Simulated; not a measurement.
# Sr_Mg in MgF2 (P4_2/mnm), charge +1

How does the lattice of MgF2 (P4_2/mnm) respond to Sr_Mg at charge +1, and which states lie at the filling edge? The model is a cell of 72 host atoms with 1 Mg taken out and 1 Sr put in.

Main program and level: unnamed code; plane-wave PAW DFT, PBEsol; relaxation and single points of a defect supercell at fixed charge in a uniform background.

### 1. Starting point

The cell holds 72 atoms: 23 Mg, 48 F and 1 Sr. Its edges and angles: a = 9.279 Å, b = 9.279 Å, c = 9.191 Å, α = 90.0°, β = 90.0°, γ = 90.0°. It derives from MgF2 (space group P4_2/mnm). Nearest the centre at fractional (0.500, 0.500, 0.667): Sr68 at 0.00 Å, F15 at 1.99 Å, F71 at 1.99 Å, F28 at 2.00 Å, F54 at 2.00 Å, F34 at 2.00 Å, F48 at 2.00 Å, Mg62 at 3.06 Å. The cell carries charge +1.

The host's dielectric constants go in as inputs: (2.03, 2.03, 2.06) for the electrons alone, (5.73, 5.73, 4.84) with the ions, from a response run on this crystal (DFPT, PBEsol) at that run's own cell.

The cell's shortest repeat is 9.2 Å.

The total moment is held at 1 μB.

### 2. Geometry, PBEsol

Each atom starts 0.05 Å or so off its site in a random direction: a symmetric start keeps its symmetry, and would miss off-centre moves and Jahn–Teller distortions. Forces are taken at one point at (¼, ¼, ¼). The cell holds 1 electron fewer than the neutral one, with a uniform background that keeps it neutral on the whole. The electron count is odd, so at least one spin is unpaired; this run locks the moment at 1 μB.

Contents of qp1_M1.relax/input.yaml:

```yaml
crystal:
  lattice:
    - [9.27873723, 0.0, 0.0]
    - [0.0, 9.27873723, 0.0]
    - [0.0, 0.0, 9.19092355]
  atoms:
    - { symbol: Mg, position: [0.25, 0.25, 0.16666667] }
    - { symbol: Mg, position: [0.0, 0.0, 0.0] }
    - { symbol: F, position: [0.34826869, 0.34826869, 0.0] }
    - { symbol: F, position: [0.40173131, 0.09826869, 0.16666667] }
    - { symbol: F, position: [0.15173131, 0.15173131, 0.0] }
    - { symbol: F, position: [0.09826869, 0.40173131, 0.16666667] }
    - { symbol: Mg, position: [0.25, 0.25, 0.5] }
    - { symbol: Mg, position: [0.0, 0.0, 0.33333333] }
    - { symbol: F, position: [0.34826869, 0.34826869, 0.33333333] }
    - { symbol: F, position: [0.40173131, 0.09826869, 0.5] }
    - { symbol: F, position: [0.15173131, 0.15173131, 0.33333333] }
    - { symbol: F, position: [0.09826869, 0.40173131, 0.5] }
    - { symbol: Mg, position: [0.25, 0.25, 0.83333333] }
    - { symbol: Mg, position: [0.0, 0.0, 0.66666667] }
    - { symbol: F, position: [0.34826869, 0.34826869, 0.66666667] }
    - { symbol: F, position: [0.40173131, 0.09826869, 0.83333333] }
    - { symbol: F, position: [0.15173131, 0.15173131, 0.66666667] }
    - { symbol: F, position: [0.09826869, 0.40173131, 0.83333333] }
    - { symbol: Mg, position: [0.25, 0.75, 0.16666667] }
    - { symbol: Mg, position: [0.0, 0.5, 0.0] }
    - { symbol: F, position: [0.34826869, 0.84826869, 0.0] }
    - { symbol: F, position: [0.40173131, 0.59826869, 0.16666667] }
    - { symbol: F, position: [0.15173131, 0.65173131, 0.0] }
    - { symbol: F, position: [0.09826869, 0.90173131, 0.16666667] }
    - { symbol: Mg, position: [0.25, 0.75, 0.5] }
    - { symbol: Mg, position: [0.0, 0.5, 0.33333333] }
    - { symbol: F, position: [0.34826869, 0.84826869, 0.33333333] }
    - { symbol: F, position: [0.40173131, 0.59826869, 0.5] }
    - { symbol: F, position: [0.15173131, 0.65173131, 0.33333333] }
    - { symbol: F, position: [0.09826869, 0.90173131, 0.5] }
    - { symbol: Mg, position: [0.25, 0.75, 0.83333333] }
    - { symbol: Mg, position: [0.0, 0.5, 0.66666667] }
    - { symbol: F, position: [0.34826869, 0.84826869, 0.66666667] }
    - { symbol: F, position: [0.40173131, 0.59826869, 0.83333333] }
    - { symbol: F, position: [0.15173131, 0.65173131, 0.66666667] }
    - { symbol: F, position: [0.09826869, 0.90173131, 0.83333333] }
    - { symbol: Mg, position: [0.75, 0.25, 0.16666667] }
    - { symbol: Mg, position: [0.5, 0.0, 0.0] }
    - { symbol: F, position: [0.84826869, 0.34826869, 0.0] }
    - { symbol: F, position: [0.90173131, 0.09826869, 0.16666667] }
    - { symbol: F, position: [0.65173131, 0.15173131, 0.0] }
    - { symbol: F, position: [0.59826869, 0.40173131, 0.16666667] }
    - { symbol: Mg, position: [0.75, 0.25, 0.5] }
    - { symbol: Mg, position: [0.5, 0.0, 0.33333333] }
    - { symbol: F, position: [0.84826869, 0.34826869, 0.33333333] }
    - { symbol: F, position: [0.90173131, 0.09826869, 0.5] }
    - { symbol: F, position: [0.65173131, 0.15173131, 0.33333333] }
    - { symbol: F, position: [0.59826869, 0.40173131, 0.5] }
    - { symbol: Mg, position: [0.75, 0.25, 0.83333333] }
    - { symbol: Mg, position: [0.5, 0.0, 0.66666667] }
    - { symbol: F, position: [0.84826869, 0.34826869, 0.66666667] }
    - { symbol: F, position: [0.90173131, 0.09826869, 0.83333333] }
    - { symbol: F, position: [0.65173131, 0.15173131, 0.66666667] }
    - { symbol: F, position: [0.59826869, 0.40173131, 0.83333333] }
    - { symbol: Mg, position: [0.75, 0.75, 0.16666667] }
    - { symbol: Mg, position: [0.5, 0.5, 0.0] }
    - { symbol: F, position: [0.84826869, 0.84826869, 0.0] }
    - { symbol: F, position: [0.90173131, 0.59826869, 0.16666667] }
    - { symbol: F, position: [0.65173131, 0.65173131, 0.0] }
    - { symbol: F, position: [0.59826869, 0.90173131, 0.16666667] }
    - { symbol: Mg, position: [0.75, 0.75, 0.5] }
    - { symbol: Mg, position: [0.5, 0.5, 0.33333333] }
    - { symbol: F, position: [0.84826869, 0.84826869, 0.33333333] }
    - { symbol: F, position: [0.90173131, 0.59826869, 0.5] }
    - { symbol: F, position: [0.65173131, 0.65173131, 0.33333333] }
    - { symbol: F, position: [0.59826869, 0.90173131, 0.5] }
    - { symbol: Mg, position: [0.75, 0.75, 0.83333333] }
    - { symbol: Sr, position: [0.5, 0.5, 0.66666667] }
    - { symbol: F, position: [0.84826869, 0.84826869, 0.66666667] }
    - { symbol: F, position: [0.90173131, 0.59826869, 0.83333333] }
    - { symbol: F, position: [0.65173131, 0.65173131, 0.66666667] }
    - { symbol: F, position: [0.59826869, 0.90173131, 0.83333333] }
  host:
    repeats: [2, 2, 3]
    atoms:
      - { symbol: Mg, position: [0.5, 0.5, 0.5] }
      - { symbol: Mg, position: [0.0, 0.0, 0.0] }
      - { symbol: F, position: [0.69653738, 0.69653738, 0.0] }
      - { symbol: F, position: [0.80346262, 0.19653738, 0.5] }
      - { symbol: F, position: [0.30346262, 0.30346262, 0.0] }
      - { symbol: F, position: [0.19653738, 0.80346262, 0.5] }
total_charge: 1
basis:
  ecutwfc: 420
  xc_grid: 2
hamiltonian:
  xc: pbesol
  pseudopotentials: { kind: paw, paw: { folder: soft_1 }, xc_functional: pbe }
kpoints:
  mp_grid: { grid: [1, 1, 1], shift: [0.25, 0.25, 0.25] }
magnetization:
  spin_polarized: true
  initial_magnetization: 1
  spin_locking: { lock_magnetization: hard }
scf:
  occupations: { method: fixed }
  max_iter: 60
output:
  forces: true
  charged_corrections:
    epsilon: [2.03, 2.03, 2.06]
    static_epsilon: [5.73, 5.73, 4.84]
    defect_position: [0.5, 0.5, 0.666667]
relax:
  f_tol: 0.02
  max_steps: 80
  random_displacement: { amplitude: 0.05, seed: 3000 }
checkpoint:
  write: "../qp1_M1.relax.run"
  compress: false
  write_wavefunctions: true
  write_every: 100000
```

On the command line:

```bash
dft run input.yaml --threads 4 --pin off --max-ram 7536MiB --backend cpu --events-out ev --progress --plain --runs-dir out
```

Numbers of over 12 decimals in the logs are rounded to 6 here.

Output:

```text
[... repeated set-up lines and file paths are left out, and long positions are rounded to six places ...]
Engine: dft, aarch64-unknown-linux-gnu
Pseudopotentials: kind: paw
Pseudopotential: Mg, paw, valence charge 10, recommended cutoff 420 eV (normal), soft_1/Mg.paw
Pseudopotential: F, paw, valence charge 7, recommended cutoff 420 eV (normal), soft_1/F.paw
Pseudopotential: Sr, paw, valence charge 10, recommended cutoff 420 eV (normal), soft_1/Sr.paw
Functional definition: PBEsol
  exchange = pbesol_x
  correlation = pbesol_c
Crystal: 72 atoms, lattice volume = 791.292 Å³
Basis set: ecut = 420 eV, 15483 PW (Γ), exchange–correlation on 128×128×128 points (8 copies of the dense FFT grid, shifted against one another)
Bands: 360, of which v1, the nominal top of the filled ones, is band 288 counted from 1 (287 counted from 0)
Symmetry: 1 space group operations
k-points: 1
Non-local potential: Mg, projectors of the file, l = 0: 3, l = 1: 2, l = 2: 1
Non-local potential: F, projectors of the file, l = 0: 2, l = 1: 2, l = 2: 1
Non-local potential: Sr, projectors of the file, l = 0: 3, l = 1: 2, l = 2: 2
PAW form: soft (Blöchl's): semilocal exchange-correlation on the pseudo side does not see the compensation charge
PAW frozen core: Mg, regenerated for the run's functional, and the local potential with it (the file was generated under x = pbe(κ = 0.804, μ = 0.219515), c = pbe(β = 0.066725))
PAW frozen core: F, regenerated for the run's functional, and the local potential with it (the file was generated under x = pbe(κ = 0.804, μ = 0.219515), c = pbe(β = 0.066725))
PAW frozen core: Sr, regenerated for the run's functional, and the local potential with it (the file was generated under x = pbe(κ = 0.804, μ = 0.219515), c = pbe(β = 0.066725))
PAW one-centre angular grid: Mg, 110 points (default); XC on 64 Gauss nodes
PAW one-centre angular grid: F, 110 points (default); XC on 64 Gauss nodes
PAW one-centre angular grid: Sr, 110 points (default); XC on 64 Gauss nodes
Initial density: superposition of atomic densities (chi_scale 0.1, normalization cell, long waves kept (reshape's long-wave potential 0.17 eV rms))
Starting moments: Σ|m| = 1 μB on 72 of 72 sites
Initial wavefunctions: pseudopotential atomic-orbital guess
Functional: x = pbesol(κ = 0.804, μ = 0.123457), c = pbesol(β = 0.046)
SCF iter   1: F=—  HF=-86038.455321 eV  |F-HF|=—  |Δ(HF+E_count)|=         —  Δρ=6.13e-2 (↑5.77e-2 ↓6.13e-2)  dr2=8.48e1  dr2_m=2.57e-1  M=1.000 μB ∫|m|=1.052 μB  β_m=0.30  ethr=3.10e-3  ⟨swp⟩=7.0  Hψ=2558  notcnv=0  defer=132
preconditioner: auto → Resta (q_TF=auto, 2.587 Å⁻¹)  ε∞=3.0  [insulator: Δε(μ)=0.196 eV  Ē_g=18.296 eV  n_scr=250 (ndim 8)  ℏωp=26.0 eV  f_vac=0.002  ε∞_Penn≈3.0]
spin=Collinear: Resta preconditioning applied to the charge; magnetization (m = ρ↑ − ρ↓) channel mixes plain (no charge-response kernel on spin).
SCF iter   2: F=—  HF=-86019.131550 eV  |F-HF|=—  |Δ(HF+E_count)|=    1.93e1  Δρ=3.65e-2 (↑3.43e-2 ↓3.65e-2)  dr2=3.51e1  dr2_m=7.74e-2  M=1.000 μB ∫|m|=1.053 μB  β_m=0.50  ethr=3.10e-3  ⟨swp⟩=2.0  Hψ=1306  notcnv=0  defer=136
SCF iter   3: F=—  HF=-86009.926888 eV  |F-HF|=—  |Δ(HF+E_count)|=    9.20e0  Δρ=3.01e-2 (↑1.26e-2 ↓3.01e-2)  dr2=1.29e1  dr2_m=9.53e-1  M=1.000 μB ∫|m|=1.155 μB  β_m=0.50  ethr=3.10e-3  ⟨swp⟩=3.0  Hψ=1310  notcnv=0  defer=140
SCF iter   4: F=—  HF=-86008.485143 eV  |F-HF|=—  |Δ(HF+E_count)|=    1.44e0  Δρ=1.81e-2 (↑6.80e-3 ↓1.81e-2)  dr2=3.90e0  dr2_m=4.65e-1  M=1.000 μB ∫|m|=1.157 μB  β_m=0.50  ethr=2.24e-3  ⟨swp⟩=2.0  Hψ=1163  notcnv=0  defer=139
SCF iter   5: F=—  HF=-86008.079715 eV  |F-HF|=—  |Δ(HF+E_count)|=   4.05e-1  Δρ=1.40e-2 (↑5.10e-3 ↓1.40e-2)  dr2=2.01e0  dr2_m=2.59e-1  M=1.000 μB ∫|m|=1.101 μB  β_m=0.47  ethr=6.79e-4  ⟨swp⟩=2.5  Hψ=1072  notcnv=0  defer=139
SCF iter   6: F=—  HF=-86007.908963 eV  |F-HF|=—  |Δ(HF+E_count)|=   1.71e-1  Δρ=1.11e-2 (↑2.91e-3 ↓1.11e-2)  dr2=1.28e0  dr2_m=2.02e-1  M=1.000 μB ∫|m|=1.118 μB  β_m=0.44  ethr=3.49e-4  ⟨swp⟩=2.5  Hψ=1072  notcnv=0  defer=141
SCF iter   7: F=—  HF=-86007.841203 eV  |F-HF|=—  |Δ(HF+E_count)|=   6.78e-2  Δρ=7.35e-3 (↑1.50e-3 ↓7.35e-3)  dr2=5.16e-1  dr2_m=8.20e-2  M=1.000 μB ∫|m|=1.088 μB  β_m=0.40  ethr=2.23e-4  ⟨swp⟩=2.0  Hψ=680  notcnv=0  defer=141
SCF iter   8: F=—  HF=-86007.783183 eV  |F-HF|=—  |Δ(HF+E_count)|=   5.80e-2  Δρ=3.45e-3 (↑1.03e-3 ↓3.45e-3)  dr2=1.36e-1  dr2_m=2.12e-2  M=1.000 μB ∫|m|=1.075 μB  β_m=0.44  ethr=8.98e-5  ⟨swp⟩=2.5  Hψ=684  notcnv=0  defer=141
SCF iter   9: F=—  HF=-86007.812528 eV  |F-HF|=—  |Δ(HF+E_count)|=   2.93e-2  Δρ=7.53e-3 (↑6.17e-4 ↓7.53e-3)  dr2=6.55e-1  dr2_m=1.03e-1  M=1.000 μB ∫|m|=1.102 μB  β_m=0.42  ethr=2.36e-5  ⟨swp⟩=3.0  Hψ=982  notcnv=0  defer=141  recentre
SCF iter  10: F=—  HF=-86007.785016 eV  |F-HF|=—  |Δ(HF+E_count)|=   2.75e-2  Δρ=3.14e-3 (↑6.56e-4 ↓3.14e-3)  dr2=1.14e-1  dr2_m=1.59e-2  M=1.000 μB ∫|m|=1.077 μB  β_m=0.38  ethr=2.36e-5  ⟨swp⟩=3.0  Hψ=595  notcnv=0  defer=141
SCF iter  11: F=—  HF=-86007.785073 eV  |F-HF|=—  |Δ(HF+E_count)|=   5.72e-5  Δρ=1.39e-3 (↑3.48e-4 ↓1.39e-3)  dr2=1.66e-2  dr2_m=3.25e-3  M=1.000 μB ∫|m|=1.073 μB  β_m=0.34  ethr=1.99e-5  ⟨swp⟩=2.0  Hψ=680  notcnv=0  defer=141
SCF iter  12: F=—  HF=-86007.786701 eV  |F-HF|=—  |Δ(HF+E_count)|=   1.63e-3  Δρ=4.12e-3 (↑1.99e-4 ↓4.12e-3)  dr2=2.00e-1  dr2_m=2.95e-2  M=1.000 μB ∫|m|=1.083 μB  β_m=0.33  ethr=2.89e-6  ⟨swp⟩=2.0  Hψ=781  notcnv=0  defer=141  recentre
SCF iter  13: F=—  HF=-86007.788459 eV  |F-HF|=—  |Δ(HF+E_count)|=   1.76e-3  Δρ=4.48e-3 (↑1.98e-4 ↓4.48e-3)  dr2=2.33e-1  dr2_m=3.67e-2  M=1.000 μB ∫|m|=1.080 μB  β_m=0.23  ethr=2.89e-6  ⟨swp⟩=2.0  Hψ=783  notcnv=0  defer=141
SCF iter  14: F=—  HF=-86007.786412 eV  |F-HF|=—  |Δ(HF+E_count)|=   2.05e-3  Δρ=3.00e-3 (↑1.10e-4 ↓3.00e-3)  dr2=1.03e-1  dr2_m=1.64e-2  M=1.000 μB ∫|m|=1.075 μB  β_m=0.38  ethr=2.89e-6  ⟨swp⟩=1.0  Hψ=676  notcnv=0  defer=139
SCF iter  15: F=—  HF=-86007.785039 eV  |F-HF|=—  |Δ(HF+E_count)|=   1.37e-3  Δρ=5.90e-4 (↑7.24e-5 ↓5.90e-4)  dr2=3.26e-3  dr2_m=6.58e-4  M=1.000 μB ∫|m|=1.073 μB  β_m=0.40  ethr=2.89e-6  ⟨swp⟩=1.0  Hψ=584  notcnv=0  defer=136
SCF iter  16: F=—  HF=-86007.786870 eV  |F-HF|=—  |Δ(HF+E_count)|=   1.83e-3  Δρ=1.90e-4 (↑7.74e-5 ↓1.90e-4)  dr2=3.06e-4  dr2_m=6.76e-5  M=1.000 μB ∫|m|=1.073 μB  β_m=0.41  ethr=5.67e-7  ⟨swp⟩=1.5  Hψ=735  notcnv=0  defer=136
SCF iter  17: F=—  HF=-86007.786903 eV  |F-HF|=—  |Δ(HF+E_count)|=   3.24e-5  Δρ=3.98e-4 (↑4.97e-5 ↓3.98e-4)  dr2=1.65e-3  dr2_m=2.76e-4  M=1.000 μB ∫|m|=1.074 μB  β_m=0.41  ethr=5.33e-8  ⟨swp⟩=2.0  Hψ=928  notcnv=0  defer=137
[...]
relax step   4: F+E_penalty+E_count = -86013.08256198 eV  Δ(F+E_penalty+E_count) = -2.844e-2 eV  max|allowed force component| = 5.622e-2 eV/Å  Δτ_max = 0.0315 Å  (10 SCF iters, dr2 threshold 1.77e-6 eV, accepted)
SCF iter   1: F=—  HF=-86013.081459 eV  |F-HF|=—  |Δ(HF+E_count)|=         —  Δρ=3.00e-4 (↑2.20e-4 ↓3.00e-4)  dr2=1.16e-3  dr2_m=7.33e-5  M=1.000 μB ∫|m|=1.088 μB  β_m=0.30  ethr=1.38e-6  ⟨swp⟩=4.0  Hψ=1393  notcnv=0  defer=141
SCF iter   2: F=—  HF=-86013.081347 eV  |F-HF|=—  |Δ(HF+E_count)|=   1.12e-4  Δρ=1.67e-4 (↑1.60e-4 ↓1.67e-4)  dr2=3.97e-4  dr2_m=8.55e-6  M=1.000 μB ∫|m|=1.088 μB  β_m=0.45  ethr=2.02e-7  ⟨swp⟩=1.0  Hψ=768  notcnv=0  defer=136
SCF iter   3: F=—  HF=-86013.081308 eV  |F-HF|=—  |Δ(HF+E_count)|=   3.96e-5  Δρ=1.02e-4 (↑6.74e-5 ↓1.02e-4)  dr2=1.41e-4  dr2_m=8.07e-6  M=1.000 μB ∫|m|=1.088 μB  β_m=0.46  ethr=6.91e-8  ⟨swp⟩=2.0  Hψ=854  notcnv=0  defer=136
SCF iter   4: F=—  HF=-86013.081266 eV  |F-HF|=—  |Δ(HF+E_count)|=   4.16e-5  Δρ=4.03e-5 (↑1.62e-5 ↓4.03e-5)  dr2=1.97e-5  dr2_m=1.83e-6  M=1.000 μB ∫|m|=1.088 μB  β_m=0.40  ethr=2.44e-8  ⟨swp⟩=3.0  Hψ=1046  notcnv=0  defer=136
SCF iter   5: F=—  HF=-86013.083120 eV  |F-HF|=—  |Δ(HF+E_count)|=   1.85e-3  Δρ=1.23e-5 (↑8.74e-6 ↓1.23e-5)  dr2=1.52e-6  dr2_m=1.75e-7  M=1.000 μB ∫|m|=1.088 μB  β_m=0.53  ethr=3.43e-9  ⟨swp⟩=2.0  Hψ=993  notcnv=0  defer=136
SCF iter   6: F=—  HF=-86013.083120 eV  |F-HF|=—  |Δ(HF+E_count)|=   7.06e-7  Δρ=6.61e-6 (↑3.86e-6 ↓6.61e-6)  dr2=5.10e-7  dr2_m=3.53e-8  M=1.000 μB ∫|m|=1.088 μB  β_m=0.51  ethr=2.65e-10  ⟨swp⟩=2.0  Hψ=1113  notcnv=0  defer=136
iter 7 did not close the SCF: its close was put off for a magnetic moment that had not settled (scf_convergence_deferred on its scf_iter line)
SCF iter   7: F=-86013.083120 eV  HF=-86013.083120 eV  |F-HF|=4.01e-8  |Δ(HF+E_count)|=   6.22e-8  Δρ=2.53e-6 (↑1.14e-6 ↓2.53e-6)  dr2=7.79e-8  dr2_m=6.99e-9  M=1.000 μB ∫|m|=1.088 μB  β_m=0.49  ethr=1.74e-11  ⟨swp⟩=2.0  Hψ=2292  notcnv=0
iter 8 did not close the SCF: its close was put off for a magnetic moment that had not settled (scf_convergence_deferred on its scf_iter line)
SCF iter   8: F=-86013.083120 eV  HF=-86013.083120 eV  |F-HF|=6.90e-9  |Δ(HF+E_count)|=   1.96e-9  Δρ=1.30e-6 (↑6.89e-7 ↓1.30e-6)  dr2=2.19e-8  dr2_m=1.89e-9  M=1.000 μB ∫|m|=1.088 μB  β_m=0.52  ethr=1.35e-11  ⟨swp⟩=2.0  Hψ=1701  notcnv=0
SCF iter   9: F=-86013.083120 eV  HF=-86013.083120 eV  |F-HF|=5.24e-10  |Δ(HF+E_count)|=   3.48e-9  Δρ=5.47e-7 (↑3.85e-7 ↓5.47e-7)  dr2=4.48e-9  dr2_m=1.98e-10  M=1.000 μB ∫|m|=1.088 μB  ethr=3.81e-12  ⟨swp⟩=1.0  Hψ=1605  notcnv=0
SCF 5 converged in 9 iterations: F = -86013.083120 eV  dr2 = 4.48e-9
relax step   5: F+E_penalty+E_count = -86013.08312044 eV  Δ(F+E_penalty+E_count) = -5.585e-4 eV  max|allowed force component| = 2.049e-3 eV/Å  Δτ_max = 0.0050 Å  (9 SCF iters, accepted)
NSCF: frozen V_eff on 1 k-points
the band table was solved once a step of the walk had ended and its energy, with any forces and stress, was formed, with the checks that follow a solve (3072 applications of the Hamiltonian). They found nothing against the state; [...]
SCF converged after 9 iterations
Stability checked in part: among states of this total moment the steps that led to this state did not find it unstable. No probe was made; neither looks for a lower state of another moment (fixed_total_moment; see scf.lower_state_search)
Magnetization: 1.0000 μB (288.0000 up, 287.0000 down)
Absolute magnetization: 1.0895 μB (∫|ρ↑−ρ↓|, with the PAW one-centre terms)
Spin contamination: 0.0002 ħ² per cell (⟨S²⟩ above its minimum at these occupations)
Per-site moments (μB) at R_I (Å): [(-0.000283885, 0.819523), (-0.000180029, 0.811752), (0.026472, 0.822610), [... 69 left out ...]
Free energy (F): -86013.083120 eV
Harris-Foulkes:  -86013.083120 eV  (|F-HF|=5.24e-10)
Internal energy: -86013.083120 eV  (E = F + TS)
E sigma→0 (E₀):  -86013.083120 eV
Fermi energy:    2.259805 (↑ 2.259805, ↓ 2.160564) eV
--- Per-component energies (eV) ---
  E_band       = -9523.877285
  E_kinetic    = 11410.643214
  E_local      = -65536.561277  (includes V_loc(G=0)·N_el)
  E_nonlocal   = 8928.723225
  E_hartree    = 22929.586782
  E_xc         = -4450.395330
  E_vxc        = -5679.158399  (∫ρ·V_xc dr)
  E_paw        = -18821.662842  (= ΣΔE_a)
  E_vpaw       = -4506.727688  (= ΣTr[D̂ρ^β])
  E_aug_tail   = 0.028766  (compensation charges beyond the density's cutoff)
  E_ewald      = -40476.971089
  E_core_change = 3.525429  (= ΣΔE_core)
  E_smearing   = -0.000000  (= −TS)
  E_closure    = -0.000000  (closes the sum)
  E_deformation_potential = 13.207390  (in the stress; not in F)
  Σ components = -86013.083120   (vs F -86013.083120, Δ=0.00e0)
--- Forces (eV/Å), atoms counted from 1 ---
  atom   1  Mg    -0.00110385    -0.00088055    -0.00039586
  atom   2  Mg     0.00032746     0.00011117    -0.00180064
  [... 12 atoms left out ...]
  atom  15  F     -0.00055357    -0.00068051    -0.00037961
  [... 12 atoms left out ...]
  atom  28  F     -0.00008851    -0.00024844    -0.00122274
  [... 5 atoms left out ...]
  atom  34  F      0.00088669     0.00077914     0.00136741
  atom  35  F      0.00007750     0.00030184    -0.00093360
  [... 12 atoms left out ...]
  atom  48  F     -0.00204877    -0.00063092    -0.00166638
  [... 5 atoms left out ...]
  atom  54  F     -0.00060580     0.00030161     0.00179634
  [... 1 atom left out ...]
  atom  56  Mg    -0.00021277     0.00140790    -0.00070110
  [... 5 atoms left out ...]
  atom  62  Mg    -0.00138899     0.00093708     0.00017919
  [... 5 atoms left out ...]
  atom  68  Sr    -0.00056381     0.00063006     0.00028563
  [... 2 atoms left out ...]
  atom  71  F      0.00061230     0.00140057     0.00124567
  [... 1 atom left out ...]
  max |Σ_I F_I| component: 2.13e-5 eV/Å
--- Charged-cell corrections in eV (Makov–Payne, q = +1.000 e, ε = [5.730, 5.730, 4.840]) ---
  F (periodic)     = -86013.083120  (uncorrected; the corrections below are reported, never added to it)
  E_corr1          = +0.406973  (monopole, q²α_M/2ε̄L, of the cell on which ε is isotropic)
  F Makov-Payne    = -86012.676148  (F + E_corr1; no measured alignment; for a localised charge, not one spread in a band: unchecked)
  no potential alignment in this run, which stands beside a crystal: run the host's input off dft write-host-input, and read the two finished runs by dft place-levels (neither reads a slab, a wire or a sheet, whose cell leaves a vacuum)
--- Band table (eV) ---
  k-point 0 ↑: bands = ["-68.0229", "-68.0221", "-67.9371", "-67.9369", [... 352 left out ...] "18.0623", "18.0690", "18.0873", "18.1458"]
  k-point 0 ↓: bands = ["-68.0231", "-68.0223", "-67.9373", "-67.9372", [... 352 left out ...] "18.0682", "18.0745", "18.0949", "18.1516"]
--- Relaxed structure (5 steps of the walk, 5 accepted, 0 SCFs on fresh bases) ---
  F+E_penalty+E_count = -86013.08312044 eV   max|allowed force component| = 2.049e-3 eV/Å
  atoms:
    - { symbol: Mg, position: [0.251052, 0.251111, 0.166827] }
    - { symbol: Mg, position: [0.000356, 0.000455, 0.001815] }
    [... 12 atoms left out ...]
    - { symbol: F, position: [0.329210, 0.329044, 0.666860] }
    [... 12 atoms left out ...]
    - { symbol: F, position: [0.391719, 0.608343, 0.468318] }
    [... 5 atoms left out ...]
    - { symbol: F, position: [0.392420, 0.609029, 0.865498] }
    - { symbol: F, position: [0.158101, 0.648444, 0.666978] }
    [... 12 atoms left out ...]
    - { symbol: F, position: [0.608300, 0.391986, 0.468494] }
    [... 5 atoms left out ...]
    - { symbol: F, position: [0.608985, 0.392672, 0.865323] }
    [... 1 atom left out ...]
    - { symbol: Mg, position: [0.500403, 0.500439, 0.009366] }
    [... 5 atoms left out ...]
    - { symbol: Mg, position: [0.500407, 0.500438, 0.324456] }
    [... 5 atoms left out ...]
    - { symbol: Sr, position: [0.500236, 0.500614, 0.666905] }
    [... 2 atoms left out ...]
    - { symbol: F, position: [0.671721, 0.671717, 0.666932] }
    [... 1 atom left out ...]
```

The job ended after 3.6 min (4 threads of Arm Neoverse V1, shared host; peak memory 3.1 GiB; 14 min of CPU time).

[end of part 1 of 2]

[Logs are printed without paths, hosts, clocks, repeated set-up lines and the standing remarks that a program may print on its own settings, such as how far it seeks lower states.]

[Hosts, paths, dates, database ids (printed as entryN), source tags and the programs' standing remarks are cut or masked in the printed files.]

[A defect's name tells the site on which it was built; relaxed atoms can leave that site.]

[For some hosts the program warned that the k-mesh of the response run may be too coarse for force constants and the static dielectric constant; such warnings are not shown here.]
